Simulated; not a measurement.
## SrO (Fm-3m):V_Sr, thermodynamic levels from a 54-atom cell

Aim: at which Fermi levels does V_Sr in SrO (Fm-3m) change its charge? The model is a cell of 54 host atoms with 1 Sr taken out.

Main program and level: unnamed code; place-levels on r2SCAN runs: charge-transition levels and formation energies with image-charge correction and potential alignment at the atomic sites; PAW set soft_1.

**1. The structure**

The cell holds 53 atoms: 26 Sr and 27 O. Cell: a = 10.782 Å, b = 10.782 Å, c = 10.782 Å, α = 60.0°, β = 60.0°, γ = 60.0°. It derives from SrO (space group Fm-3m). Nearest the centre at fractional (0.500, 0.500, 0.500): O29 at 2.54 Å, O45 at 2.54 Å, O35 at 2.54 Å, O51 at 2.54 Å, O47 at 2.54 Å, O33 at 2.54 Å, Sr9 at 3.59 Å, Sr11 at 3.59 Å.

As a file:

```xyz
53
Lattice="0.0000 7.6243 7.6243 7.6243 0.0000 7.6243 7.6243 7.6243 0.0000" Properties=species:S:1:pos:R:3 pbc="T T T"
Sr    2.5414    2.5414    2.5414
O     0.0000    0.0000    0.0000
Sr    5.0829    5.0829    2.5414
O     2.5414    2.5414    0.0000
Sr    7.6243    7.6243    2.5414
O     5.0829    5.0829    0.0000
Sr    5.0829    2.5414    5.0829
O     2.5414    0.0000    2.5414
Sr    7.6243    5.0829    5.0829
O     5.0829    2.5414    2.5414
Sr   10.1657    7.6243    5.0829
O     7.6243    5.0829    2.5414
Sr    7.6243    2.5414    7.6243
O     5.0829    0.0000    5.0829
Sr   10.1657    5.0829    7.6243
O     7.6243    2.5414    5.0829
Sr   12.7072    7.6243    7.6243
O    10.1657    5.0829    5.0829
Sr    2.5414    5.0829    5.0829
O     0.0000    2.5414    2.5414
Sr    5.0829    7.6243    5.0829
O     2.5414    5.0829    2.5414
Sr    7.6243   10.1657    5.0829
O     5.0829    7.6243    2.5414
Sr    5.0829    5.0829    7.6243
O     2.5414    2.5414    5.0829
O     5.0829    5.0829    5.0829
Sr   10.1657   10.1657    7.6243
O     7.6243    7.6243    5.0829
Sr    7.6243    5.0829   10.1657
O     5.0829    2.5414    7.6243
Sr   10.1657    7.6243   10.1657
O     7.6243    5.0829    7.6243
Sr   12.7072   10.1657   10.1657
O    10.1657    7.6243    7.6243
Sr    2.5414    7.6243    7.6243
O     0.0000    5.0829    5.0829
Sr    5.0829   10.1657    7.6243
O     2.5414    7.6243    5.0829
Sr    7.6243   12.7072    7.6243
O     5.0829   10.1657    5.0829
Sr    5.0829    7.6243   10.1657
O     2.5414    5.0829    7.6243
Sr    7.6243   10.1657   10.1657
O     5.0829    7.6243    7.6243
Sr   10.1657   12.7072   10.1657
O     7.6243   10.1657    7.6243
Sr    7.6243    7.6243   12.7072
O     5.0829    5.0829   10.1657
Sr   10.1657   10.1657   12.7072
O     7.6243    7.6243   10.1657
Sr   12.7072   12.7072   12.7072
O    10.1657   10.1657   10.1657
```

Known beforehand: the electronic dielectric constant, 3.86, and the static one, 21.43, computed on the host (DFPT, PBEsol, on the r2SCAN cell), and a cell off the functional's own equilibrium shifts the ionic part.

The relaxed host is scaled by −1.5 % along all axes; the dielectric constants are those of the unstrained host.

The cell's shortest repeat is 10.8 Å.

**2. What was run first**

A transition level is the Fermi level at which two charge states cost the same, so each charge needs its own total energy, at its own relaxed structure.

Random displacements of about 0.05 Å break the site symmetry at the start, so that the relaxation can reach a distorted minimum if there is one. Forces are taken at one point at (¼, ¼, ¼). The cell holds 2 electrons more than the neutral one, with a uniform background that keeps it neutral on the whole.

The sampling was tested on the host first: at the k-points planned (1x1x1 shifted 0.25 0.25 0.25) its energy lies 0.004 eV an atom from the dense-mesh value, under the bound of 0.02 eV set for this test; that bounds the host's error, not the defect's.

One of the inputs; charge, spin and start change from state to state.

File qm2.relax/input.yaml:

```yaml
crystal:
  lattice:
    - [0.0, 2.54143393, 2.54143393]
    - [2.54143393, 0.0, 2.54143393]
    - [2.54143393, 2.54143393, 0.0]
  atoms:
    - { symbol: Sr, position: [0.5, 0.5, 0.5] }
    - { symbol: O, position: [0.0, 0.0, 0.0] }
  supercell: [3, 3, 3]
  defects: [{ vacancy: 26 }]
total_charge: -2
basis:
  ecutwfc: 500
  xc_grid: 2
hamiltonian:
  xc: r2scan
  pseudopotentials: { kind: paw, paw: { folder: soft_1 } }
kpoints:
  mp_grid: { grid: [1, 1, 1], shift: [0.25, 0.25, 0.25] }
scf:
  occupations: { method: fixed }
  max_iter: 60
output:
  forces: true
  charged_corrections: { epsilon: 3.86, static_epsilon: 21.43 }
relax:
  f_tol: 0.02
  max_steps: 80
  random_displacement: { amplitude: 0.05, seed: 4046 }
checkpoint:
  write: "../qm2.relax.run"
  compress: false
  write_wavefunctions: true
  write_every: 100000
```

Started as:

```console
$ dft run input.yaml --threads 8 --pin off --max-ram 15073MiB --backend cpu --events-out ev --progress --plain --runs-dir out
```

Defect states can disperse in a cell of this size, so the energy is taken again at a 2×2×2 shifted mesh, on the relaxed structure.

The run of this state that the levels use, under r2SCAN:

File qm2.point/input.yaml:

```yaml
crystal:
  checkpoint: "../qm2.relax.run"
  host: checkpoint
total_charge: -2
basis:
  ecutwfc: 500
  xc_grid: 2
hamiltonian:
  xc: r2scan
  pseudopotentials: { kind: paw, paw: { folder: soft_1 } }
kpoints:
  mp_grid: { grid: [2, 2, 2], shift: [0.5, 0.5, 0.5] }
scf:
  occupations: { method: fermi_dirac, width: 0.01 }
  max_iter: 60
output:
  forces: true
  eigenvalues: true
  charged_corrections:
    epsilon: 3.86
    static_epsilon: 21.43
    defect_position: [0.5, 0.5, 0.5]
  eigenstates: { localisation: true }
  populations: true
checkpoint:
  read: "../qm2.relax.run"
  write: "../qm2.point.run"
  compress: false
  write_wavefunctions: false
  write_every: 100000
```

Relaxations under r2SCAN at one point at (¼, ¼, ¼); times on 8 threads of Arm Neoverse V2, shared host:

```tsv
charge	moment (μB)	occupations	outcome	steps	largest displacement against the far atoms (Å)	time
−2	0	fixed	converged	4	0.19	44 s
−1	1	fixed	converged	4	0.19	3.2 min
0	0	fixed	not converged	-	-	34 s
0	0	fermi-dirac	converged	4	0.19	70 s
+1	1	fixed	not converged	1	-	2.6 min
+1	1	fermi-dirac	converged	8	0.22	5.1 min
0	2	fixed	converged	5	0.19	2.4 min
```

Single points under r2SCAN at a 2×2×2 shifted mesh; times on 8 threads of Arm Neoverse V2, shared host:

```tsv
charge	moment (μB)	occupations	outcome	time
−2	0	fermi-dirac	converged	47 s
−1	1	fermi-dirac	converged	2.5 min
0	0	fermi-dirac	converged	63 s
+1	1	fermi-dirac	converged	3.3 min
0	2	fermi-dirac	converged	2.7 min
```

Distances (Å) from the ideal centre to the nearest atoms after relaxation with r2SCAN:

```tsv
charge	moment (μB)	1.	2.	3.	4.	5.	6.
−2	0	O 2.73	O 2.73	O 2.73	O 2.73	O 2.73	O 2.74
−1	1	O 2.73	O 2.73	O 2.73	O 2.74	O 2.74	O 2.74
0	0	O 2.73	O 2.74	O 2.74	O 2.74	O 2.74	O 2.74
0	2	O 2.73	O 2.73	O 2.73	O 2.73	O 2.73	O 2.74
+1	1	O 2.72	O 2.72	O 2.72	O 2.72	O 2.76	O 2.76
```

**3. Levels against the band edges, r2SCAN**

A charged cell interacts with its images and the background, and its potential has another zero than the host's. place-levels removes the first by a point-charge model, screened by the static dielectric constant since the ions have relaxed around the charge, and the second by comparing potentials at atoms far from the defect.

The host is a run of the defect-free crystal in the same cutoffs, grids and k-points, so that basis and sampling errors cancel in part in the differences. Its band edges come from a run of the primitive cell that searches the zone for them. Chemical potentials are energies per atom of Sr (fcc), run with the same functional and cutoff.

File levels.point.yaml:

```yaml
host:
  run: host.point.run
  levels_from: { run: edges.point.run }
states: [qm2.point.run, qm1_M1.point.run, q0.point.run, qp1_M1.point.run, q0_M2.point.run]
geometry_from:
  qm2.point.run: qm2.relax.run
  qm1_M1.point.run: qm1_M1.relax.run
  q0.point.run: q0.relax_smeared.run
  qp1_M1.point.run: qp1_M1.relax_smeared.run
  q0_M2.point.run: q0_M2.relax.run
chemical_potentials:
  Sr:
    energy: -3555.131429
    dataset: "<sha256 of the dataset>"
epsilon: 3.86
static_epsilon: 21.43
vertical:
  - { from: qm2.point.run, to: qm2.point_neutral.run }
  - { from: qm1_M1.point.run, to: qm1_M1.point_neutral.run }
  - { from: qp1_M1.point.run, to: qp1_M1.point_neutral.run }
```

Started as:

```console
$ dft place-levels levels.point.yaml -- --threads 8 --pin off --max-ram 15073MiB
```

Numbers of over 12 decimals in the logs are rounded to 6 here.

The log of the run:

```text
[... repeated set-up lines and file paths are left out, and long positions are rounded to six places ...]
(+1/0) 0.122 eV beneath the valence edge (-0.179 eV without the band-filling correction), in the valence band
(0/-1) 0.132 eV above the valence edge, 3.645 eV under the conduction edge
(-1/-2) 0.409 eV above the valence edge, 3.368 eV under the conduction edge
formation energy of charge +1: +8.496 eV with the Fermi level at the valence edge
formation energy of charge 0: +8.374 eV with the Fermi level at the valence edge
formation energy of charge -1: +8.506 eV with the Fermi level at the valence edge
formation energy of charge -2: +8.915 eV with the Fermi level at the valence edge
vertical -2 to 0: no energy, since no alignment is typed
  the change from vertical[0].from (qm2.point.run) to vertical[0].to (qm2.point_neutral.run): by its potential at epsilon 3.86 it stands at 0.498 0.498 0.499, with an rms radius of about 6.6 Å (3.8 3.8 3.8 Å across the planes of the cell's vectors); [...]
vertical -1 to 0: no energy, since no alignment is typed
  the change from vertical[1].from (qm1_M1.point.run) to vertical[1].to (qm1_M1.point_neutral.run): by its potential at epsilon 3.86 it stands at 0.003 0.004 1.000, with an rms radius of about 5.8 Å (3.3 3.3 3.3 Å across the planes of the cell's vectors); [...]
vertical +1 to 0: no energy, since no alignment is typed
  the change from vertical[2].from (qp1_M1.point.run) to vertical[2].to (qp1_M1.point_neutral.run): by its potential at epsilon 3.86 it stands at 0.498 0.499 0.504, with an rms radius of about 4.6 Å (2.7 2.7 2.6 Å across the planes of the cell's vectors); [...]
  edges by r2scan of host.levels_from (edges.point.run), its mesh sampled to repeats of 32.35 Å (the valence edge +0.094 eV and the conduction edge -0.236 eV from those of the host's own run), gap 3.777 eV; the host is sampled to repeats of 21.56 Å
  the defect's cells are sampled to repeats of 21.56 Å, like sampling
  charge +1: -107874.7016 eV with its correction of -0.474 eV, at epsilon 21.43, aligned at sites: -0.5751 eV, mean over 21 atomic sites at or beyond 5.39 Å from the defect at [0.5000, 0.5000, 0.5000], with -0.000000 for the charge's moments and without [...]
  states[3] (qp1_M1.point.run): levels filled in part (TS 0.009 eV): its energy is of no whole electron's
  charge 0: +0.000 eV for its dipole among its images, +0.000 omitted
  states[4] (q0_M2.point.run): levels filled in part (TS 0.002 eV): its energy is of no whole electron's
  charge -1: -107858.7149 eV with its correction of +0.565 eV, at epsilon 21.43, aligned at sites: -0.4638 eV, mean over 21 atomic sites at or beyond 5.39 Å from the defect at [0.5000, 0.5000, 0.5000], with -0.000000 for the charge's moments and without [...]
  states[1] (qm1_M1.point.run): levels filled in part (TS 0.008 eV): its energy is of no whole electron's
  charge -2: -107850.2885 eV with its correction of +1.292 eV, at epsilon 21.43, aligned at sites: -0.4440 eV, mean over 21 atomic sites at or beyond 5.39 Å from the defect at [0.5000, 0.5000, 0.5000], with +0.000000 for the charge's moments and without [...]
  charge 0: states[2] (q0.point.run) stands 0.186 eV higher, with a moment of 0.00 μB against 2.00
  states[2] (q0.point.run): levels filled in part (TS 0.023 eV): its energy is of no whole electron's
  of states[3] (qp1_M1.point.run): it parts from the run at its places by a charge that spreads by about 2.7 Å along one vector (1.5 Å or more is wide), by its potential at epsilon 3.86, taken for that of held ions (one typed too small widens it), where the [...]
  of states[4] (q0_M2.point.run): its alignment with the host at atomic sites is doubtful: the cell is too small to show whether the defect's potential has decayed: take a larger one; stability_check_not_made
  of states[1] (qm1_M1.point.run): it parts from the run at its places by a charge that spreads by about 3.3 Å along one vector (1.5 Å or more is wide), by its potential at epsilon 3.86, taken for that of held ions (one typed too small widens it), where the [...]
  of states[0] (qm2.point.run): it parts from the run at its places by a charge that spreads by about 3.8 Å along one vector (1.5 Å or more is wide), by its potential at epsilon 3.86, taken for that of held ions (one typed too small widens it), where the cell [...]
  of states[2] (q0.point.run): its alignment with the host at atomic sites is doubtful: the cell is too small to show whether the defect's potential has decayed: take a larger one
  of vertical[0].from (qm2.point.run): it parts from the run at its places by a charge that spreads by about 3.8 Å along one vector (1.5 Å or more is wide), by its potential at epsilon 3.86, taken for that of held ions (one typed too small widens it), where [...]
  vertical[0].to (qm2.point_neutral.run): levels filled in part (TS 0.025 eV): its energy is of no whole electron's
  vertical[1].from (qm1_M1.point.run): levels filled in part (TS 0.008 eV): its energy is of no whole electron's
  of vertical[1].from (qm1_M1.point.run): stability_check_not_made; [...]
  vertical[1].to (qm1_M1.point_neutral.run): levels filled in part (TS 0.023 eV): its energy is of no whole electron's
  vertical[2].from (qp1_M1.point.run): levels filled in part (TS 0.009 eV): its energy is of no whole electron's
  of vertical[2].from (qp1_M1.point.run): its moments are held at its close (magnetization.spin_locking), by a field of 0.008 eV a Bohr magneton, and its energy and levels are of the state that this holds: a run that lets them go can end lower; [...]
  vertical[2].to (qp1_M1.point_neutral.run): levels filled in part (TS 0.023 eV): its energy is of no whole electron's
```

The job ended after 0.48 s (8 threads of Arm Neoverse V2, shared host).

Levels between the charges placed, in eV above the valence top:

```tsv
	gap (eV)	(+1/0)	(0/−1)	(−1/−2)
r2SCAN	3.78	-0.12	0.13	0.41
```

Corrections by state:

```tsv
charge	moment (μB)	image terms and alignment (eV)	band filling (eV)	ε used	over the lowest of its charge, as the program ranks them, band filling apart (eV)
+1	1.0	-0.474	-0.057	21.43	0.000
0	2.0	0.000	-	-	0.000
−1	1.0	0.565	-	21.43	0.000
−2	0.0	1.292	-	21.43	0.000
0	0.0	0.000	-	-	0.186
```

The charged structures listed were also run neutral, and place-levels reads from each pair, by the potential or the spins, how wide the charge is by which they differ; that can be the carrier of either run.

```tsv
charge	rms radius (Å)	spread where it is widest against the cell (Å)	wide from (Å)	reading
+1	4.6	2.67	1.52	wide
−1	5.8	3.35	1.52	wide
−2	6.6	3.80	1.52	wide
```

The neutral runs of these pairs need not share the spin of the lowest neutral state, and very wide values only mean spread over the cell.

From the program's caveats on the states, each cut to its opening words:

- charge +1 (1 μB): it parts from the run at its places by a charge that spreads by about 2.7 Å along one vector (1.5 Å or more is wide), by its potential at epsilon 3.86, taken [...]
- charge +1 (1 μB): a band-filling correction moves a carrier to the host's band edge, which changes its energy by -0.057 eV
- charge +1 (1 μB), 0 (2 μB), −1 (1 μB), −2, 0: its alignment with the host at atomic sites is doubtful: the cell is too small to show whether the defect's potential has decayed: take a larger one
- charge +1 (1 μB): its moments are held at its close (magnetization.spin_locking), by a field of 0.008 eV a Bohr magneton, and its energy and levels are of the state that this [...]
- charge +1 (1 μB), 0 (2 μB), −1 (1 μB): flagged: stability check not made
- charge −1 (1 μB): it parts from the run at its places by a charge that spreads by about 3.3 Å along one vector (1.5 Å or more is wide), by its potential at epsilon 3.86, taken [...]
- charge −2: it parts from the run at its places by a charge that spreads by about 3.8 Å along one vector (1.5 Å or more is wide), by its potential at epsilon 3.86, taken [...]

The host's formation energy from the elements is -2.965 eV per atom at this strain; it sets how far the chemical potentials can move.

Limit set by the element alone; other compounds of these elements are not counted. Chemical potentials from the elements' reference states: O 0.00 eV, Sr -5.93 eV. Formation energy by charge state (O-rich; gap 3.78 eV):

```tsv
charge	at valence top (eV)	at conduction bottom (eV)	correction included (eV)
+1	2.57	6.34	-0.53
0	2.44	2.44	0.00
−1	2.58	-1.20	0.56
−2	2.99	-4.57	1.29
```

```
Fermi level (eV)  lowest formation energy (eV)
            0.00                          2.44
            0.34                          2.23
            0.69                          1.61
            1.03                          0.93
            1.37                          0.24
            1.72                         -0.45
            2.06                         -1.14
            2.40                         -1.82
            2.75                         -2.51
            3.09                         -3.20
            3.43                         -3.88
            3.78                         -4.57
```

Limit set by the element alone; other compounds of these elements are not counted. Chemical potentials from the elements' reference states: Sr 0.00 eV, O -5.93 eV. Formation energies (Sr-rich), with the Fermi level at the valence top and at the conduction bottom (gap 3.78 eV):

```tsv
charge	at valence top (eV)	at conduction bottom (eV)	correction included (eV)
+1	8.50	12.27	-0.53
0	8.37	8.37	0.00
−1	8.51	4.73	0.56
−2	8.92	1.36	1.29
```

```tsv
Fermi level (eV)	lowest formation energy (eV)
0.00	8.37
0.34	8.16
0.69	7.54
1.03	6.86
1.37	6.17
1.72	5.48
2.06	4.79
2.40	4.11
2.75	3.42
3.09	2.73
3.43	2.05
3.78	1.36
```

**4. Results**

* gap of the host: 3.78 eV (r2SCAN)
* level (plus 1/0): 0.12 eV below the valence top (-0.18 eV above the valence top without the band-filling term)
* level (0/minus 1): 0.13 eV above the valence top
* level (minus 1/minus 2): 0.41 eV above the valence top
* lowest of the charges placed, just above the valence top (0.02 eV): 0
* lowest of the charges placed, just below the conduction bottom (0.02 eV): −2
* lowest formation energy at mid-gap of the charges run, O-rich: -0.79 eV
* lowest formation energy at mid-gap of the charges run, Sr-rich: 5.14 eV

Of the charges placed (−2, −1, 0 and +1), the lowest changes at 0.13 eV (0/−1) and 0.41 eV (−1/−2) above the valence top, in a gap of 3.78 eV. (0/−1) and (−1/−2) lie nearer to a band edge than the share of the finite-size correction in them (0.56 and 0.73 eV), and that correction holds for a localised charge alone. (0/−1) lies 0.13 eV from a band edge, less than the doubt on such levels. Charges below −2 were not placed, so these runs say nothing of levels that involve them. States placed: +1 at 1 μB; 0 at 2 μB and 0 μB; −1 at 1 μB; −2 at 0 μB. Other spin states or structures, where not listed, weren't placed. The program finds carriers beyond a band edge of the host and adds a band-filling term at charge +1 (-0.06 eV); steps to such a charge show no bound level, and a defect level inside a band would be read the same way. The program doubts the alignment of potentials for at least one state, a sign that the cell is small. Keep in mind: r2SCAN makes the gap too small and tends to spread out bound carriers; where a gas molecule sets a chemical potential or the host's formation energy, its binding is uncorrected.

[Logs are printed without paths, hosts, clocks, repeated set-up lines and the standing remarks that a program may print on its own settings, such as how far it seeks lower states.]

[Hosts, paths, dates, database ids (printed as entryN), source tags and the programs' standing remarks are cut or masked in the printed files.]

[Where a table of states has a column of steps, it counts the stored structures, which are thinned; the runs took as many ionic steps or more.]

[A defect's name tells the site on which it was built; relaxed atoms can leave that site.]

[For some hosts the program warned that the k-mesh of the response run may be too coarse for force constants and the static dielectric constant; such warnings are not shown here.]
